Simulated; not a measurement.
## How AlTlTe2 (model structure) absorbs and reflects light

What colour and refractive index does AlTlTe2 (model structure) have at this level of theory? The structure is a model built here, which may or may not match a known phase. It was built so: All Fe replaced by Al and Se replaced by Te in the I-4m2 structure of TlFeSe2.

Method: DFT, PBE, plane-wave PAW, default files, scalar-relativistic, independent-particle optical response without local fields.

## Step 1: Starting point

Symmetry: I-4m2, No. 119, tetragonal system. The conventional cell has a = 3.938 Å, b = 3.938 Å, c = 14.905 Å, α = 90.00°, β = 90.00°, γ = 90.00°. Tl has 8 Te at 3.55 Å nearest. Nearest to Te lie 2 Al at 2.49 Å and 4 Tl at 3.55 Å. Nearest to Al lie 4 Te at 2.49 Å. All Fe replaced by Al and Se replaced by Te in the I-4m2 structure of TlFeSe2. Farther neighbours and most contacts between anions are not listed.

## Step 2: Relaxation

Spectra hang on bond lengths, so the cell is first brought to its minimum.

This step: DFT, PBE, plane-wave PAW, default files, scalar-relativistic, relaxation.

The input, input.yaml:

```yaml
crystal:
  lattice:
    - [-1.96891725, 1.96891725, 7.45268535]
    - [1.96891725, -1.96891725, 7.45268535]
    - [1.96891725, 1.96891725, -7.45268535]
  atoms:
    - { symbol: Tl, position: [0.0, 0.0, 0.0] }
    - { symbol: Te, position: [0.352091, 0.352091, 0.0] }
    - { symbol: Te, position: [0.647909, 0.647909, 0.0] }
    - { symbol: Al, position: [0.25, 0.75, 0.5] }
kpoints:
  mp_grid: { grid: [8, 8, 8] }
scf:
  occupations: { method: fermi_dirac, width: 0.05 }
hamiltonian:
  xc: pbe
  pseudopotentials: { kind: paw }
output:
  forces: true
  stress: true
relax:
  f_tol: 0.02
  max_steps: 50
  cell: {}
```

Command:

```sh
$ dft run input.yaml --threads 4 --pin off --max-ram 8192MiB --backend cpu --events-out ev --progress --plain --runs-dir out
```

Numbers of over 12 decimals in the logs are rounded to 6 here.

Output:

```text
basis.fft_grid_basis auto: the FFT boxes are laid along the combinations [[1, 0, 1], [0, 1, 1], [0, 0, 1]] of the cell's own vectors, 3.938, 3.938 and 7.956 Å long. The dense box has 27×27×54 points. Along the cell's own vectors, as sized, it would have 54×54×54, 4.00 times as many. Of the 8 symmetry operations that the crystal satisfies within crystal.symmetry.tolerance (time reversal apart; of a slab, those that ke [...]
Engine: dft, aarch64-unknown-linux-gnu
Pseudopotentials: kind: paw
Pseudopotential: Tl, paw, valence charge 13, recommended cutoff 420 eV (normal), Tl.paw
Pseudopotential: Te, paw, valence charge 16, recommended cutoff 420 eV (normal), Te.paw
Pseudopotential: Al, paw, valence charge 3, recommended cutoff 420 eV (normal), Al.paw
Functional definition: PBE
  parameter kappa = 0.804
  parameter beta = 0.066725
  exchange = pbe_x(kappa = kappa, mu = beta*pi^2/3)
  correlation = pbe_c(beta = beta)
Crystal: 4 atoms, lattice volume = 115.565 Å³
Basis set: ecut = 420 eV, 2269 PW (Γ), FFT grids on a1+a3, a2+a3, a3, exchange–correlation on 54×54×108 points (8 copies of the dense FFT grid, shifted against one another)
Bands: 29, of which v1, the nominal top of the filled ones, is band 24 counted from 1 (23 counted from 0)
Symmetry: 8 space group operations
Space group: I-4m2 (ITA 119), of the structure as read, at distance tolerance 4.9e-5 Å
k-points: 59 of 512 (time reversal used)
Non-local potential: Tl, projectors of the file, l = 0: 2, l = 1: 2, l = 2: 2, l = 3: 1
Non-local potential: Te, projectors of the file, l = 0: 2, l = 1: 2, l = 2: 2, l = 3: 2
Non-local potential: Al, projectors of the file, l = 0: 2, l = 1: 2, l = 2: 1
PAW form: soft (Blöchl's): semilocal exchange-correlation on the pseudo side does not see the compensation charge
PAW one-centre angular grid: Tl, 590 points (default); XC on 64 Gauss nodes
PAW one-centre angular grid: Te, 590 points (default); XC on 64 Gauss nodes
PAW one-centre angular grid: Al, 110 points (default); XC on 64 Gauss nodes
Initial density: superposition of atomic densities (neutral atoms: chi_scale 0, normalization atom), corrected by the library's trained network
Initial wavefunctions: pseudopotential atomic-orbital guess
Functional: x = pbe(κ = 0.804, μ = 0.219515), c = pbe(β = 0.066725)
SCF iter   1: F=—  HF=-25942.558599 eV  |F-HF|=—  |Δ(HF+E_count)|=         —  Δρ=1.16e-3  dr2=3.12e-3  ethr=1.77e-3  ⟨swp⟩=7.2  Hψ=8205  notcnv=0
preconditioner: auto → Resta (q_TF=auto, 2.357 Å⁻¹)  ε∞=4.0  [insulator: Δε(μ)=0.134 eV  Ē_g=10.467 eV  σ=0.050 eV  W_gap=0.57  n_scr=24 (ndim 8)  ℏωp=18.3 eV  f_vac=0.000  D(μ)=0.29/eV (n_scr^D=0)  ε∞_Penn≈4.0]
SCF iter   2: F=—  HF=-25942.556763 eV  |F-HF|=—  |Δ(HF+E_count)|=   1.84e-3  Δρ=5.95e-4  dr2=6.52e-4  ethr=6.49e-6  ⟨swp⟩=2.2  Hψ=3675  notcnv=0  defer=3
SCF iter   3: F=—  HF=-25942.556883 eV  |F-HF|=—  |Δ(HF+E_count)|=   1.20e-4  Δρ=2.43e-4  dr2=9.93e-5  ethr=1.36e-6  ⟨swp⟩=2.7  Hψ=2814  notcnv=0  defer=3
SCF iter   4: F=—  HF=-25942.556997 eV  |F-HF|=—  |Δ(HF+E_count)|=   1.14e-4  Δρ=8.41e-5  dr2=7.96e-6  ethr=2.07e-7  ⟨swp⟩=2.0  Hψ=2158  notcnv=0  defer=3
SCF iter   5: F=—  HF=-25942.557002 eV  |F-HF|=—  |Δ(HF+E_count)|=   4.88e-6  Δρ=1.77e-5  dr2=4.41e-7  ethr=1.66e-8  ⟨swp⟩=2.1  Hψ=3099  notcnv=0  defer=3
SCF iter   6: F=-25942.557003 eV  HF=-25942.557003 eV  |F-HF|=5.23e-8  |Δ(HF+E_count)|=   2.89e-7  Δρ=6.09e-6  dr2=8.48e-8  ethr=2.08e-10  ⟨swp⟩=5.6  Hψ=6268  notcnv=0
SCF 1 converged in 6 iterations: F = -25942.557003 eV  dr2 = 8.48e-8
  greatest PAW one-centre occupation: 0.998 electrons in one spin orbital (limit 2), on the Te atom at site 1 (counted from 0), in its partial waves of l = 2
relax step   1: F+E_penalty+E_count = -25942.55700257 eV  Δ(F+E_penalty+E_count) = +0.000e0 eV  max|allowed force component| = 1.657e0 eV/Å  Δτ_max = 0.0000 Å  P = +8.635 GPa  Ω = 115.565 Å³  (6 SCF iters, dr2 threshold 1.00e-7 eV, accepted)
Crystal: 4 atoms, lattice volume = 129.707 Å³
Basis set: ecut = 420 eV, 2549 PW (Γ), FFT grids on a1+a3, a2+a3, a3, exchange–correlation on 54×54×108 points (8 copies of the dense FFT grid, shifted against one another)
Initial density: handed on by an earlier stage of this run
Initial wavefunctions: those handed on with the density
iter 1 solved again at ethr=1.42e-4 eV; its pass at ethr=3.10e-3 eV (dr2=6.83e-2 eV) is discarded
SCF iter   1: F=—  HF=-25943.102142 eV  |F-HF|=—  |Δ(HF+E_count)|=         —  Δρ=6.23e-3  dr2=6.80e-2  ethr=1.42e-4  ⟨swp⟩=1.2  Hψ=10817  notcnv=0
preconditioner: auto → Resta (q_TF=auto, 2.312 Å⁻¹)  ε∞=4.0  [insulator: Δε(μ)=0.208 eV  Ē_g=10.035 eV  σ=0.050 eV  W_gap=0.71  n_scr=32 (ndim 8)  ℏωp=17.3 eV  f_vac=0.015  D(μ)=0.14/eV (n_scr^D=0)  ε∞_Penn≈4.0]
SCF iter   2: F=—  HF=-25943.087612 eV  |F-HF|=—  |Δ(HF+E_count)|=   1.45e-2  Δρ=3.32e-3  dr2=1.59e-2  ethr=1.42e-4  ⟨swp⟩=2.1  Hψ=2257  notcnv=0
SCF iter   3: F=—  HF=-25943.085722 eV  |F-HF|=—  |Δ(HF+E_count)|=   1.89e-3  Δρ=7.60e-4  dr2=1.08e-3  ethr=3.31e-5  ⟨swp⟩=2.0  Hψ=2471  notcnv=0
SCF iter   4: F=—  HF=-25943.086087 eV  |F-HF|=—  |Δ(HF+E_count)|=   3.65e-4  Δρ=2.07e-4  dr2=1.07e-4  ethr=2.26e-6  ⟨swp⟩=2.0  Hψ=2358  notcnv=0
SCF iter   5: F=—  HF=-25943.086183 eV  |F-HF|=—  |Δ(HF+E_count)|=   9.55e-5  Δρ=7.21e-5  dr2=8.38e-6  ethr=2.23e-7  ⟨swp⟩=2.0  Hψ=3129  notcnv=0
SCF iter   6: F=—  HF=-25943.086194 eV  |F-HF|=—  |Δ(HF+E_count)|=   1.11e-5  Δρ=1.84e-5  dr2=4.96e-7  ethr=1.75e-8  ⟨swp⟩=2.0  Hψ=3131  notcnv=0
SCF iter   7: F=-25943.086194 eV  HF=-25943.086194 eV  |F-HF|=1.75e-8  |Δ(HF+E_count)|=   4.71e-7  Δρ=3.37e-6  dr2=1.48e-8  ethr=8.33e-10  ⟨swp⟩=5.0  Hψ=5924  notcnv=0
SCF 2 converged in 7 iterations: F = -25943.086194 eV  dr2 = 1.48e-8
  greatest PAW one-centre occupation: 0.998 electrons in one spin orbital (limit 2), on the Te atom at site 2 (counted from 0), in its partial waves of l = 2
relax step   2: F+E_penalty+E_count = -25943.08619415 eV  Δ(F+E_penalty+E_count) = -5.292e-1 eV  max|allowed force component| = 3.445e-1 eV/Å  Δτ_max = 0.1560 Å  P = +0.158 GPa  Ω = 129.707 Å³  energy of the carried Pulay correction = -2.782e-3 eV  (7 SCF iters, dr2 threshold 4.00e-7 eV, accepted)
Crystal: 4 atoms, lattice volume = 133.464 Å³
Basis set: ecut = 420 eV, 2581 PW (Γ), FFT grids on a1+a3, a2+a3, a3, exchange–correlation on 54×54×108 points (8 copies of the dense FFT grid, shifted against one another)
iter 1 solved again at ethr=1.87e-5 eV; its pass at ethr=3.10e-3 eV (dr2=8.99e-3 eV) is discarded
SCF iter   1: F=—  HF=-25943.120307 eV  |F-HF|=—  |Δ(HF+E_count)|=         —  Δρ=2.26e-3  dr2=9.41e-3  ethr=1.87e-5  ⟨swp⟩=2.1  Hψ=9899  notcnv=0
preconditioner: auto → Resta (q_TF=auto, 2.301 Å⁻¹)  ε∞=3.9  [insulator: Δε(μ)=0.478 eV  Ē_g=9.972 eV  σ=0.050 eV  W_gap=0.98  n_scr=32 (ndim 8)  ℏωp=17.0 eV  f_vac=0.005  D(μ)=0.01/eV (n_scr^D=0)  ε∞_Penn≈3.9]
SCF iter   2: F=—  HF=-25943.118558 eV  |F-HF|=—  |Δ(HF+E_count)|=   1.75e-3  Δρ=1.26e-3  dr2=2.64e-3  ethr=1.87e-5  ⟨swp⟩=1.1  Hψ=1716  notcnv=0
SCF iter   3: F=—  HF=-25943.118062 eV  |F-HF|=—  |Δ(HF+E_count)|=   4.96e-4  Δρ=1.79e-4  dr2=4.77e-5  ethr=5.50e-6  ⟨swp⟩=2.0  Hψ=2250  notcnv=0
SCF iter   4: F=—  HF=-25943.118121 eV  |F-HF|=—  |Δ(HF+E_count)|=   5.91e-5  Δρ=4.64e-5  dr2=3.62e-6  ethr=9.93e-8  ⟨swp⟩=2.8  Hψ=3243  notcnv=0
SCF iter   5: F=-25943.118122 eV  HF=-25943.118122 eV  |F-HF|=2.63e-9  |Δ(HF+E_count)|=   1.59e-6  Δρ=1.16e-5  dr2=3.51e-7  ethr=8.33e-10  ⟨swp⟩=5.2  Hψ=6594  notcnv=0
SCF 3 converged in 5 iterations: F = -25943.118122 eV  dr2 = 3.51e-7
relax step   3: F+E_penalty+E_count = -25943.11812236 eV  Δ(F+E_penalty+E_count) = -3.193e-2 eV  max|allowed force component| = 4.159e-2 eV/Å  Δτ_max = 0.0579 Å  P = -0.170 GPa  Ω = 133.464 Å³  energy of the carried Pulay correction = -3.468e-3 eV  (5 SCF iters, dr2 threshold 4.00e-7 eV, accepted)
[...]
relax step   4: F+E_penalty+E_count = -25943.11927581 eV  Δ(F+E_penalty+E_count) = -1.153e-3 eV  max|allowed force component| = 4.643e-3 eV/Å  Δτ_max = 0.0092 Å  P = -0.047 GPa  Ω = 132.624 Å³  energy of the carried Pulay correction = -3.316e-3 eV  (5 SCF iters, dr2 threshold 1.08e-7 eV, accepted)
[...]
relax step   5: F+E_penalty+E_count = -25943.11941007 eV  Δ(F+E_penalty+E_count) = -1.343e-4 eV  max|allowed force component| = 3.957e-5 eV/Å  Δτ_max = 0.0027 Å  P = -0.001 GPa  Ω = 132.361 Å³  energy of the carried Pulay correction = -3.269e-3 eV  (5 SCF iters, dr2 threshold 1.81e-8 eV, accepted)
Basis set: ecut = 420 eV, 2549 PW (Γ), FFT grids on a1+a3, a2+a3, a3, exchange–correlation on 60×60×108 points (8 copies of the dense FFT grid, shifted against one another)
Initial wavefunctions: pseudopotential atomic-orbital guess (no wavefunctions were taken with the density)
iter 1 solved again at ethr=2.50e-7 eV; its pass at ethr=3.10e-3 eV (dr2=1.20e-4 eV) is discarded
SCF iter   1: F=—  HF=-25943.121214 eV  |F-HF|=—  |Δ(HF+E_count)|=         —  Δρ=3.26e-4  dr2=6.36e-6  ethr=2.50e-7  ⟨swp⟩=3.3  Hψ=12421  notcnv=0
preconditioner: auto → Resta (q_TF=auto, 2.304 Å⁻¹)  ε∞=3.9  [insulator: Δε(μ)=0.423 eV  Ē_g=9.997 eV  σ=0.050 eV  W_gap=0.96  n_scr=32 (ndim 8)  ℏωp=17.1 eV  f_vac=0.004  D(μ)=0.02/eV (n_scr^D=0)  ε∞_Penn≈3.9]
SCF iter   2: F=—  HF=-25943.122718 eV  |F-HF|=—  |Δ(HF+E_count)|=   1.50e-3  Δρ=1.65e-4  dr2=1.38e-6  ethr=1.33e-8  ⟨swp⟩=3.0  Hψ=3213  notcnv=0
SCF iter   3: F=—  HF=-25943.123217 eV  |F-HF|=—  |Δ(HF+E_count)|=   4.99e-4  Δρ=2.32e-5  dr2=4.31e-8  ethr=2.87e-9  ⟨swp⟩=2.0  Hψ=2543  notcnv=0
SCF iter   4: F=—  HF=-25943.123226 eV  |F-HF|=—  |Δ(HF+E_count)|=   9.34e-6  Δρ=1.18e-6  dr2=1.09e-9  ethr=8.99e-11  ⟨swp⟩=2.0  Hψ=2543  notcnv=0
SCF iter   5: F=—  HF=-25943.123226 eV  |F-HF|=—  |Δ(HF+E_count)|=   8.75e-9  Δρ=4.13e-7  dr2=1.54e-10  ethr=2.27e-12  ⟨swp⟩=2.0  Hψ=3127  notcnv=0
SCF iter   6: F=-25943.123226 eV  HF=-25943.123226 eV  |F-HF|=3.27e-11  |Δ(HF+E_count)|=   1.76e-9  Δρ=8.11e-8  dr2=7.87e-12  ethr=1.00e-12  ⟨swp⟩=5.1  Hψ=6023  notcnv=0
SCF 6 converged in 6 iterations: F = -25943.123226 eV  dr2 = 7.87e-12
relax step   6: F+E_penalty+E_count = -25943.12322637 eV  Δ(F+E_penalty+E_count) = -3.816e-3 eV  max|allowed force component| = 1.091e-4 eV/Å  Δτ_max = 0.0000 Å  P = +0.012 GPa  Ω = 132.361 Å³  stress off target by 2.57e-2 GPa  SCF on the basis re-selected at this cell (its energy is not comparable with the rows above)  (6 SCF iters)
basis re-selected at this cell: Δ(F+E_penalty+E_count) = -3.816e-3 eV, ΔP = +0.013 GPa vs the last step (what re-selecting the basis moved, of the pressure what is left beyond the Pulay correction that the steps carried, after the strain that the cell walked since its last selection, with what the two solves' SCF thresholds leave and, on support functions, any second-order correction that the steps lacked; it is no measure of the basis error at this ecutwfc). The dense FFT grid was sized anew with the basis: this SCF ran on 30×30×54 points, the steps before it on 27×27×54, so part of this shift can come from that change (see relax.cell in the input reference). [rest of the remark cut]
SCF converged after 6 iterations
Free energy (F): -25943.123226 eV
Harris-Foulkes:  -25943.123226 eV  (|F-HF|=3.27e-11)
Internal energy: -25943.122897 eV  (E = F + TS)
E sigma→0 (E₀):  -25943.123062 eV
Entropy (-TS):   -0.000329 eV (-0.082 meV/atom)
Fermi energy:    7.047454 eV
--- Per-component energies (eV) ---
  E_band       = -591.700267
  E_kinetic    = 714.054502
  E_local      = -3930.481717  (includes V_loc(G=0)·N_el)
  E_nonlocal   = -292.064167
  E_hartree    = 2164.777049
  E_xc         = -518.215855
  E_vxc        = -377.938237  (∫ρ·V_xc dr)
  E_paw        = -19955.069527  (= ΣΔE_a)
  E_vpaw       = -1034.824496  (= ΣTr[D̂ρ^β])
  E_aug_tail   = -0.000350  (compensation charges beyond the density's cutoff)
  E_ewald      = -4126.122832
  E_smearing   = -0.000329  (= −TS)
  E_closure    = -0.000000  (closes the sum)
  Σ components = -25943.123226   (vs F -25943.123226, Δ=0.00e0)
--- Forces (eV/Å), atoms counted from 1 ---
  atom   1  Tl    -0.00000000    -0.00000000     0.00000000
  atom   2  Te    -0.00000000    -0.00000000    -0.00010912
  atom   3  Te     0.00000000     0.00000000     0.00010912
  atom   4  Al    -0.00000000     0.00000000    -0.00000000
  max |Σ_I F_I| component: 2.34e-17 eV/Å
--- Stress (GPa, compression-positive) ---
        0.025658       0.000000       0.000000
        0.000000       0.025658       0.000000
        0.000000      -0.000000      -0.016551
  P = ⅓ Tr σ = 0.0116 GPa (0.116 kbar)
--- Relaxed structure (5 steps of the walk, 5 accepted, 1 SCFs on fresh bases) ---
  F+E_penalty+E_count = -25943.12322637 eV   max|allowed force component| = 1.091e-4 eV/Å   (the final SCF, on the basis selected at the relaxed cell)
  cell:  # Å, volume = 132.3610 Å³
    - [-2.102909, 2.102909, 7.482713]
    - [2.102909, -2.102909, 7.482713]
    - [2.102909, 2.102909, -7.482713]
  atoms:
    - { symbol: Tl, position: [-1.236563471195894e-19, -1.2365634711958914e-19, 0] }
    - { symbol: Te, position: [0.359467, 0.359467, 0] }
    - { symbol: Te, position: [0.640533, 0.640533, 0] }
    - { symbol: Al, position: [0.250000, 0.750000, 0.500000] }
```

Elapsed: 25 s, on 4 threads of Arm Neoverse V2, shared host; peak memory 0.52 GiB.

Step by step:

| step | energy less that of the first step (eV) | largest force component (eV/Å) | pressure (GPa) | volume (Å³) |
| --- | --- | --- | --- | --- |
| 1 | 0.0000 | 1.6570 | 8.64 | 115.57 |
| 2 | -0.5292 | 0.3445 | 0.16 | 129.71 |
| 3 | -0.5611 | 0.0416 | -0.17 | 133.46 |
| 4 | -0.5623 | 0.0046 | -0.05 | 132.62 |
| 5 | -0.5624 | 0.0000 | 0.00 | 132.36 |
| 6* | -0.5662 | 0.0001 | 0.01 | 132.36 |

Relaxation steps marked * repeat the geometry before them on a plane-wave basis chosen anew for their cell, so energy and pressure can jump there.

Forces are held to the 8 operations that the run works with; a distortion that breaks them can't arise in this run.

| conventional cell, symmetrised | before | after | change |
| --- | --- | --- | --- |
| a (Å) | 3.938 | 4.206 | +6.8 % |
| b (Å) | 3.938 | 4.206 | +6.8 % |
| c (Å) | 14.905 | 14.965 | +0.4 % |
| volume (Å³/atom) | 28.89 | 33.09 | +14.5 % |

The atoms that moved most (Å, as changes of fractional coordinates times the final cell):

| atom | dx | dy | dz | length |
| --- | --- | --- | --- | --- |
| Te3 | 0.000 | 0.000 | -0.110 | 0.110 |
| Te2 | 0.000 | 0.000 | 0.110 | 0.110 |

Final coordinates:

```xyz
4
Lattice="-2.1029 2.1029 7.4827 2.1029 -2.1029 7.4827 2.1029 2.1029 -7.4827" Properties=species:S:1:pos:R:3 pbc="T T T"
Tl    0.0000    0.0000    0.0000
Te    0.0000    0.0000    5.3796
Te    0.0000    0.0000    9.5859
Al    2.1029    0.0000    3.7414
```

The relaxation ends with a largest force component of 1.1e-4 eV/Å and a pressure of 0.01 GPa.

(Part 1 of 3 ends here.)

[Logs are printed without paths, hosts, clocks, repeated set-up lines and the standing remarks that a program may print on its own settings, such as how far it seeks lower states.]

[Hosts, paths, dates, database ids (printed as entryN), source tags and the programs' standing remarks are cut or masked in the printed files.]
